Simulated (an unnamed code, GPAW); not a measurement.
# Polarisability and absorbance of two-dimensional TePtSe (model structure), part 2 of 2

Aim: how much light one layer of TePtSe (model structure) absorbs, and at which energies. The cell was made here by substitution or stacking, whether or not such a phase is known. The cell is first relaxed with the unnamed code.

GPAW 26.7.0; DFT, LDA, plane-wave PAW (GPAW data sets), scalar-relativistic, RPA, optical limit.

So far: The starting structure; Relaxation.

### Step 3. Ground state

First the ground state: is it a metal or has it a gap?

This step: DFT, LDA, plane-wave PAW (GPAW data sets), scalar-relativistic, ground state (GPAW 26.7.0).

The cell differs from the one that the last finished run ended in (c 28.796 → 18.601 Å).

Contents of gs.py:

```python
from ase import Atoms
from ase.dft.bandgap import bandgap
from gpaw import GPAW, PW, FermiDirac

atoms = Atoms(['Pt', 'Te', 'Se'],
              cell=[[3.81132486, 0.00000000, 0.00000000],
                    [-1.90566243, 3.30070415, 0.00000000],
                    [0.00000000, 0.00000000, 18.60050000]],
              scaled_positions=[[0.33333333, 0.66666667, 0.50343175],
                                [0.66666667, 0.33333333, 0.42842853],
                                [0.00000000, 1.00000000, 0.57157147]],
              pbc=[True, True, False])
atoms.calc = GPAW(mode=PW(450), xc='LDA', kpts={'size': (7, 7, 1), 'gamma': True},
                  occupations=FermiDirac(0.05), maxiter=150, txt='gs.txt')
print('energy (eV)', atoms.get_potential_energy())
print('Fermi level (eV)', atoms.calc.get_fermi_level())
print('valence electrons', atoms.calc.get_number_of_electrons())
print('gap (eV)', bandgap(atoms.calc, output=None)[0])
print('direct gap (eV)', bandgap(atoms.calc, direct=True, output=None)[0])
atoms.calc.write('gs.gpw')
```

Started as:

```
$ OMP_NUM_THREADS=1 python gs.py
```

Numbers of over 12 decimals in the logs are rounded to 6 here.

Output:

```text
__  _  _
 | _ |_)|_||  |
 |__||  | ||/\| - 26.7.0

Versions:
  Python: 3.12.14
  ASE:    3.29.0
  Numpy:  2.5.5
  Scipy:  1.18.1
  Libxc:  7.0.0

Input parameters:
  mode=PW(ecut=450.000000),
  kpts=MonkhorstPack(size=(7, 7, 1), gamma=True),
  maxiter=150,
  occupations=Occupations(name='fermi-dirac', width=0.05, fixmagmom=False),
  xc=XC(name='LDA')

Diagonalizing LCAO Hamiltonian
Converting LCAO to pw mode

         Se

            Pt

                Te

Atoms  # Å, Bohr magnetons
|   | symbol |         x |        y |         z |    initial magnetic moments |
| 0 |     Pt | -0.000000 | 2.200469 |  9.364082 | ( 0.0000,  0.0000,  0.0000) |
| 1 |     Te |  1.905662 | 1.100235 |  7.968985 | ( 0.0000,  0.0000,  0.0000) |
| 2 |     Se | -1.905662 | 3.300704 | 10.631515 | ( 0.0000,  0.0000,  0.0000) |

Unit cell  # Å
| periodic |         x |        y |         z |   lengths |     angles |
|      yes |  3.811325 | 0.000000 |  0.000000 |  3.811325 |  90.000000 |
|      yes | -1.905662 | 3.300704 |  0.000000 |  3.811325 |  90.000000 |
|       no |  0.000000 | 0.000000 | 18.600500 | 18.600500 | 120.000000 |

Number of symmetries: 6
Symmetry operations  # r_c * U_cc + t_c -> r_c
|   | kind |            matrix            |
| 0 |  σ   |  1, 1, 0,  0,-1, 0,  0, 0, 1 |
| 1 |  E   |  1, 0, 0,  0, 1, 0,  0, 0, 1 |
| 2 |  C3  |  0, 1, 0, -1,-1, 0,  0, 0, 1 |
| 3 |  σ   |  0,-1, 0, -1, 0, 0,  0, 0, 1 |
| 4 |  σ   | -1, 0, 0,  1, 1, 0,  0, 0, 1 |
| 5 |  C3  | -1,-1, 0,  1, 0, 0,  0, 0, 1 |

BZ-sampling:
  Number of BZ points: 49
  Number of IBZ points: 8

  Monkhorst-Pack size: [7, 7, 1]
  Monkhorst-Pack shift: [0, 0, 0]

K-points  # in reciprocal-cell coordinates
|   |                                coordinates |     weight |
| 0 | (  0.00000000,   0.00000000,   0.00000000) | 0.02040816 |
| 1 | (  0.14285714,   0.00000000,   0.00000000) | 0.12244898 |
| 2 | (  0.28571429,  -0.14285714,   0.00000000) | 0.12244898 |
| 3 | (  0.28571429,   0.00000000,   0.00000000) | 0.12244898 |
| 4 | (  0.42857143,  -0.14285714,   0.00000000) | 0.24489796 |
| 5 | (  0.42857143,   0.00000000,   0.00000000) | 0.12244898 |
| 6 | (  0.42857143,   0.28571429,   0.00000000) | 0.12244898 |
| 7 | (  0.42857143,   0.42857143,   0.00000000) | 0.12244898 |

Plane wave coefficients: 5141
Cutoff: 450.000000 eV

Spin-components: 1 (collinear spins)
Bands:           20
Projectors:      16
Spin-degeneracy: 2
Datatype:        complex128

Parallelization:
  kpt:    1
  domain: 1
  band:   1

Density:
  Valence electrons: 28.0
  Components: 1
  Grid points: [20 20 96]
  Charge: 0.0  # |e|

Potential:
  Grid points: [20 20 96]

species:
  Pt:
    name:    Platinum
    id:
    Z:       78.0
    valence: 16
    core:    62
    charge:  0.0  # [|e|]
    compensation charges:
      type: gauss
      rc: 0.41  # [Å]
      lmax: 2
    cutoffs:
      filter: 2.26  # [Å]
      core: 2.26  # [Å]
    projectors
    | kind |    occ | energy [eV] | rcut [Å] |
    |   6s |  1.000 |      -5.930 |    1.307 |
    |   5p |  6.000 |     -56.318 |    1.371 |
    |   6p |  0.000 |      -0.962 |    1.371 |
    |   5d |  9.000 |      -6.387 |    1.307 |
    |    s |        |      21.281 |    1.307 |
    |    d |        |      20.825 |    1.307 |

    Using partial waves for Pt as LCAO basis

  Te:
    name:    Tellurium
    id:
    Z:       52.0
    valence: 6
    core:    46
    charge:  0.0  # [|e|]
    compensation charges:
      type: gauss
      rc: 0.36  # [Å]
      lmax: 2
    cutoffs:
      filter: 2.09  # [Å]
      core: 3.17  # [Å]
    projectors
    | kind |    occ | energy [eV] | rcut [Å] |
    |   5s |  2.000 |     -15.337 |    1.180 |
    |   5p |  4.000 |      -6.113 |    1.196 |
    |    s |        |      11.875 |    1.180 |
    |    p |        |      21.098 |    1.196 |
    |    d |        |       0.000 |    1.238 |

    Using partial waves for Te as LCAO basis

  Se:
    name:    Selenium
    id:
    Z:       34.0
    valence: 6
    core:    28
    charge:  0.0  # [|e|]
    compensation charges:
      type: gauss
      rc: 0.27  # [Å]
      lmax: 2
    cutoffs:
      filter: 1.77  # [Å]
      core: 2.67  # [Å]
    projectors
    | kind |    occ | energy [eV] | rcut [Å] |
    |   4s |  2.000 |     -17.472 |    0.847 |
    |   4p |  4.000 |      -6.656 |    1.005 |
    |    s |        |       9.739 |    0.847 |
    |    p |        |      20.555 |    1.005 |
    |    d |        |       0.000 |    0.847 |

    Using partial waves for Se as LCAO basis

Reference energy: -750751.418653  # eV

eigensolver:
  PPCG
  Converge bands: occupied
  niter=2

density mixing:
  MSR1-Mixer
  Pratt-step length: 0.05
  Maximum mixing coefficient: 0.75
  Old densities: 10
  SVD Regularization: 0.005
  Good broyden scale: 1.0
  Trust region scale: 1.0
  Backstep threshold: 4.0
  History deletion threshold: 6.0
  Fourier metric: weight=20.0, sigma=0.015

occupation numbers:
  Fermi-Dirac:
    width: 0.0500  # eV

poisson solver:
  ecut: 3600.000000  # eV

xc functional:
  name: None

convergence criteria:
- Maximum [total energy] change in last 3 cyles: 0.0005 eV / valence electron
- Maximum integral of absolute [dens]ity change: 0.0001 electrons / valence electron
- Maximum integral of absolute [eigenst]ate change: 4e-08 eV^2 / valence electron
maximum number of iterations: 150

SCF iterations
|iter     |      energy | eigst |  dens |
|iter:   1||  -17.698491 | +0.23 |       |
|iter:   2||  -17.420784 | -1.38 | -1.10 |
|iter:   3||  -16.873579 | -1.40 | -1.16 |
|iter:   4||  -16.920929 | -1.83 | -1.54 |
|iter:   5||  -16.799868 | -1.94 | -1.56 |
|iter:   6||  -16.783809 | -3.02 | -1.95 |
|iter:   7||  -16.783217 | -3.91 | -2.63 |
|iter:   8||  -16.783193c| -4.52 | -3.07 |
|iter:   9||  -16.783197c| -5.09 | -3.81 |
|iter:  10||  -16.783198c| -5.60 | -4.42c|
|iter:  11||  -16.783198c| -6.07 | -4.83c|
|iter:  12||  -16.783199c| -6.54 | -5.19c|
|iter:  13||  -16.783199c| -6.98 | -5.90c|
|iter:  14||  -16.783199c| -7.40c| -6.40c|

Converged in 14 steps
Energy contributions relative to reference atoms: (reference = -750751.418653)

Energy contributions:
  Kinetic:           8.397215
  Coulomb:          -9.795432
  Zero:             -0.541512
  External:          0.000000
  Xc:              -14.843463
  Entropy:          -0.000011
  Spinorbit:         0.000000
  ----------------------------
  Free energy:     -16.783204
  Extrapolated:    -16.783199

dipole moment: (-6.212811, -12.654288, -0.074369)  # |e|*Ang

Fermi level: -1.239
Eigenvalues  # (at kpt = [0.000, 0.000, 0.000])
| band index |      eig [eV] | occ [0-2] |
|          0 |       -54.803 |     2.000 |
|        ... |               |           |
|          6 |        -7.073 |     2.000 |
|          7 |        -7.044 |     2.000 |
|          8 |        -5.018 |     2.000 |
|          9 |        -5.017 |     2.000 |
|         10 |        -3.458 |     2.000 |
|         11 |        -2.383 |     2.000 |
|         12 |        -1.707 |     2.000 |
|         13 |        -1.707 |     2.000 |
|         14 |         1.138 |     0.000 |
|         15 |         1.138 |     0.000 |
|         16 |         2.201 |     0.000 |
|         17 |         3.218 |     0.000 |
|         18 |         3.450 |     0.000 |
|         19 |         3.855 |     0.000 |

Gap: 0.974 eV
Transition (v -> c):
  (s=0, k=0, n=13, [0.00, 0.00, 0.00]) -> (s=0, k=6, n=14, [0.43, 0.29, 0.00])
Direct/indirect transitions are different
Direct gap: 1.520 eV
Transition at: (s=0, k=2, n=13, [0.29, -0.14, 0.00])
vacuum-level: 3.708  # V

--- standard output ---
energy (eV) -16.783199
Fermi level (eV) -1.238504
valence electrons 28.0
gap (eV) 0.974441
direct gap (eV) 1.520434
```

This step gave:

```
energy                 : -16.78 eV
Fermi energy           : -1.239 eV
gap on the k-mesh      : 0.9744 eV
direct gap on the mesh : 1.520 eV
electrons              : 28
```

There is a gap, 0.97 eV on this mesh (points off the mesh can give less), so no carriers' term is needed.

### Step 4. Bands for the response

The response needs many more empty bands than the density does.

This step: DFT, LDA, plane-wave PAW (GPAW data sets), scalar-relativistic, bands at fixed density (GPAW 26.7.0).

Contents of nscf.py:

```python
from ase.dft.bandgap import bandgap
from gpaw import GPAW, FermiDirac

calc = GPAW('gs.gpw').fixed_density(kpts={'size': (18, 18, 1), 'gamma': True}, nbands=59, convergence={'bands': 53},
                                    occupations=FermiDirac(0.001), txt='nscf.txt')
print('gap (eV)', bandgap(calc, output=None)[0])
print('direct gap (eV)', bandgap(calc, direct=True, output=None)[0])
print('top band over the Fermi level (eV)', min(calc.get_eigenvalues(kpt=k)[52] for k in range(len(calc.get_ibz_k_points()))) - calc.get_fermi_level())
calc.write('full.gpw', mode='all')
```

Started as:

```
$ OMP_NUM_THREADS=1 python nscf.py
```

Output:

```text
Diagonalizing LCAO Hamiltonian
Converting LCAO to pw mode
convergence criteria:
- Maximum integral of absolute [eigenst]ate change: 4e-08 eV^2 / valence electron
maximum number of iterations: 150

SCF iterations
|iter     |      energy | eigst |  dens |
|iter:   1||             | +3.49 |       |
|iter:   2||             | +2.07 |       |
|iter:   3||             | +1.11 |       |
|iter:   4||             | -0.06 |       |
|iter:   5||             | -1.09 |       |
|iter:   6||             | -2.00 |       |
|iter:   7||             | -2.77 |       |
|iter:   8||             | -3.57 |       |
|iter:   9||             | -4.28 |       |
|iter:  10||             | -5.03 |       |
|iter:  11||             | -5.69 |       |
|iter:  12||             | -6.36 |       |
|iter:  13||             | -6.92 |       |
|iter:  14||             | -7.39 |       |
|iter:  15||             | -7.76c|       |
SCF steps: 15
  __  _  _
 | _ |_)|_||  |
 |__||  | ||/\| - 26.7.0

Versions:
  Python: 3.12.14
  ASE:    3.29.0
  Numpy:  2.5.5
  Scipy:  1.18.1
  Libxc:  7.0.0

Input parameters:
  mode=PW(ecut=450.000000),
  convergence={'bands': 53},
  gpts=array([20, 20, 96]),
  kpts=MonkhorstPack(size=(18, 18, 1), gamma=True),
  maxiter=150,
  nbands=59,
  occupations=Occupations(name='fermi-dirac', width=0.001, fixmagmom=False),
  parallel={},
  xc=XC(name='LDA')

--- standard output ---
gap (eV) 0.971850
direct gap (eV) 1.218613
top band over the Fermi level (eV) 17.624059
```

Read-outs, printed or worked out from the files:

| Property | Result |
| --- | --- |
| gap on the k-mesh | 0.9718 eV |
| direct gap on the mesh | 1.219 eV |

### Step 5. Dielectric function, RPA

Transitions between filled and empty bands, summed over the zone, give the optical response, so mesh, band count and broadening shape it.

The induced potential is part of this response.

This step: DFT, LDA, plane-wave PAW (GPAW data sets), scalar-relativistic, RPA, optical limit (GPAW 26.7.0).

Contents of df.py:

```python
from gpaw.response.df import DielectricFunction

df = DielectricFunction('full.gpw', frequencies={'type': 'nonlinear', 'domega0': 0.03, 'omega2': 8},
                        ecut=80,
                        eta=0.1,
                        nbands=53,
                        truncation='2D',
                        txt='df.txt')
for direction in ['x', 'z']:
    df.get_polarizability(xc='RPA', direction=direction, filename=f'df_{direction}.csv')
```

Started as:

```
$ OMP_NUM_THREADS=1 python df.py
```

Output:

```text
Using integrator: PointIntegrator
NonLinearFrequencyDescriptor(from 0.000 to 72.933 eV, 510 points)
Nonperiodic BCs:  [False False  True]
Using integrator: PointIntegrator
NonLinearFrequencyDescriptor(from 0.000 to 72.933 eV, 510 points)
Nonperiodic BCs:  [False False  True]

Calculating chi0 body with:
    Ground state adapter containing:
    Number of spins: 1
    Number of kpoints: 324
    Number of irreducible kpoints: 37
    Number of completely occupied states: 14
    Number of partially occupied states: 14

    Linear response parametrization:
    q_c: [0.0, 0.0, 0.0]
    Number of frequency points: 510
    Planewave cutoff: 80.0
    Number of bands: 53
    Number of planewaves: 381
    Broadening (eta): 0.1

Integrating chi0 body.

Symmetries of q_c:
    Direct symmetries (Uq -> q): 6
    Indirect symmetries (TUq -> q): 6
In total 12 allowed symmetries.

37 groups of equivalent kpoints. 88.580247% reduction.

Integral kind: spectral function

Calculating chi0 optical extensions with:
    Ground state adapter containing:
    Number of spins: 1
    Number of kpoints: 324
    Number of irreducible kpoints: 37
    Number of completely occupied states: 14
    Number of partially occupied states: 14

    Linear response parametrization:
    Number of frequency points: 510
    Planewave cutoff: 80.0
    Number of bands: 53
    Number of planewaves: 381
    Broadening (eta): 0.1
Integrating chi0 head and wings.

Symmetries of q_c:
    Direct symmetries (Uq -> q): 6
    Indirect symmetries (TUq -> q): 6
In total 12 allowed symmetries.

37 groups of equivalent kpoints. 88.580247% reduction.

Integral kind: spectral function wings
```

Read-outs, printed or worked out from the files:

```
static polarisability along x : 8.804 Å
```

The absorbance of the free sheet, E ∥ x has structure finer than the step of the table below, so its rows give means over 0.5 eV, whole bins alone (the curve runs from 0 to 17.6 eV). Peaks (eV: height): 1.56: 13.2, 1.84: 11.9, 2.86: 10.9, 5.77: 15.5, 6.66: 15.1, 11.25: 9.36.

Sum at mesh points, not converged in k; values under the direct gap are tails of Lorentzian lines. Table of absorbance of the free sheet, E ∥ x by photon energy; means over each step:

```csv
photon energy (eV),"absorbance of the free sheet, E ∥ x (%)"
0.5,0.115
1.0,1.70
1.5,10.4
2.0,9.94
2.5,8.81
3.0,9.68
3.5,8.62
4.0,7.66
4.5,6.18
5.0,8.76
5.5,12.8
6.0,14.2
6.5,13.4
7.0,10.3
7.5,7.28
8.0,5.68
8.5,4.93
9.0,6.15
9.5,6.79
10.0,6.00
10.5,7.51
11.0,8.03
11.5,7.55
12.0,7.15
12.5,6.56
13.0,6.33
13.5,5.36
14.0,5.09
14.5,5.15
15.0,4.65
15.5,4.78
16.0,4.66
16.5,4.33
17.0,3.72
```

Sum at mesh points, not converged in k; values under the direct gap are tails of Lorentzian lines. Table of Im polarisability per area by photon energy; read off at these points:

```csv
photon energy (eV),E ∥ x (Å),E ∥ z (Å)
0.00,0,0
0.50,0.296,6.8e-4
1.00,1.65,0.00199
1.50,15.1,0.0111
1.80,11.6,0.0228
2.00,8.24,0.0290
2.50,5.94,0.0478
2.66,6.97,0.0429
3.00,5.52,0.0257
3.50,3.95,0.0339
4.00,3.20,0.0593
4.50,2.20,0.0372
5.00,3.29,0.0682
5.50,3.98,0.0803
5.77,5.03,0.106
6.00,4.30,0.100
6.50,3.61,0.123
7.00,2.36,0.133
7.50,1.63,0.115
8.00,1.11,0.131
8.50,0.919,0.130
9.00,1.19,0.121
9.50,1.25,0.150
10.00,1.02,0.159
10.50,1.22,0.163
11.00,1.14,0.196
11.50,1.00,0.193
12.00,0.980,0.235
12.50,0.872,0.298
13.00,0.826,0.253
13.50,0.672,0.299
14.00,0.605,0.251
14.50,0.601,0.251
15.00,0.501,0.267
15.50,0.522,0.285
16.00,0.475,0.350
16.50,0.427,0.449
16.75,0.410,0.473
17.00,0.347,0.462
17.50,0.322,0.452
```

### Step 6. What came out

```
static polarisability along x : 8.80 Å
```

At this level (LDA, RPA) the TePtSe sheet has a static in-plane polarisability of 8.80 Å and absorbs 8.1 % of green light at normal incidence. On the mesh the gap is 0.97 eV and the least direct gap 1.22 eV, so on this mesh the band edges lie at different points. Excitons and phonon-assisted transitions are missing; LDA gaps are as a rule too small, which pulls the onset down and the polarisability up. Spin-orbit coupling is left out although heavy atoms are present. The curves end at 18 eV, about where the summed bands run out. GPAW gives the polarisability directly, with the Coulomb interaction cut off across the sheet. In this version of GPAW the matrix elements of the optical limit are incomplete, which can lower ε − 1 by up to a tenth where first-row anions or d states rule, and shift it by more in d metals. The sum runs over mesh points 0.11 Å⁻¹ apart with no interpolation, so peaks are partly noise of the mesh; over so small a direct gap single mesh points weigh heavily, so ε∞, n and their changes from run to run can be far off. Besides steps told in other documents, this task had 1 run with a known fault of program or setting; those not told in a step above aren't shown.

[Machine, clock and banner lines and Python warnings are left out of the logs.]

[Logs are printed without paths, hosts, clocks, repeated set-up lines and the standing remarks that a program may print on its own settings, such as how far it seeks lower states.]

[Hosts, paths, dates, database ids (printed as entryN), source tags and the programs' standing remarks are cut or masked in the printed files.]
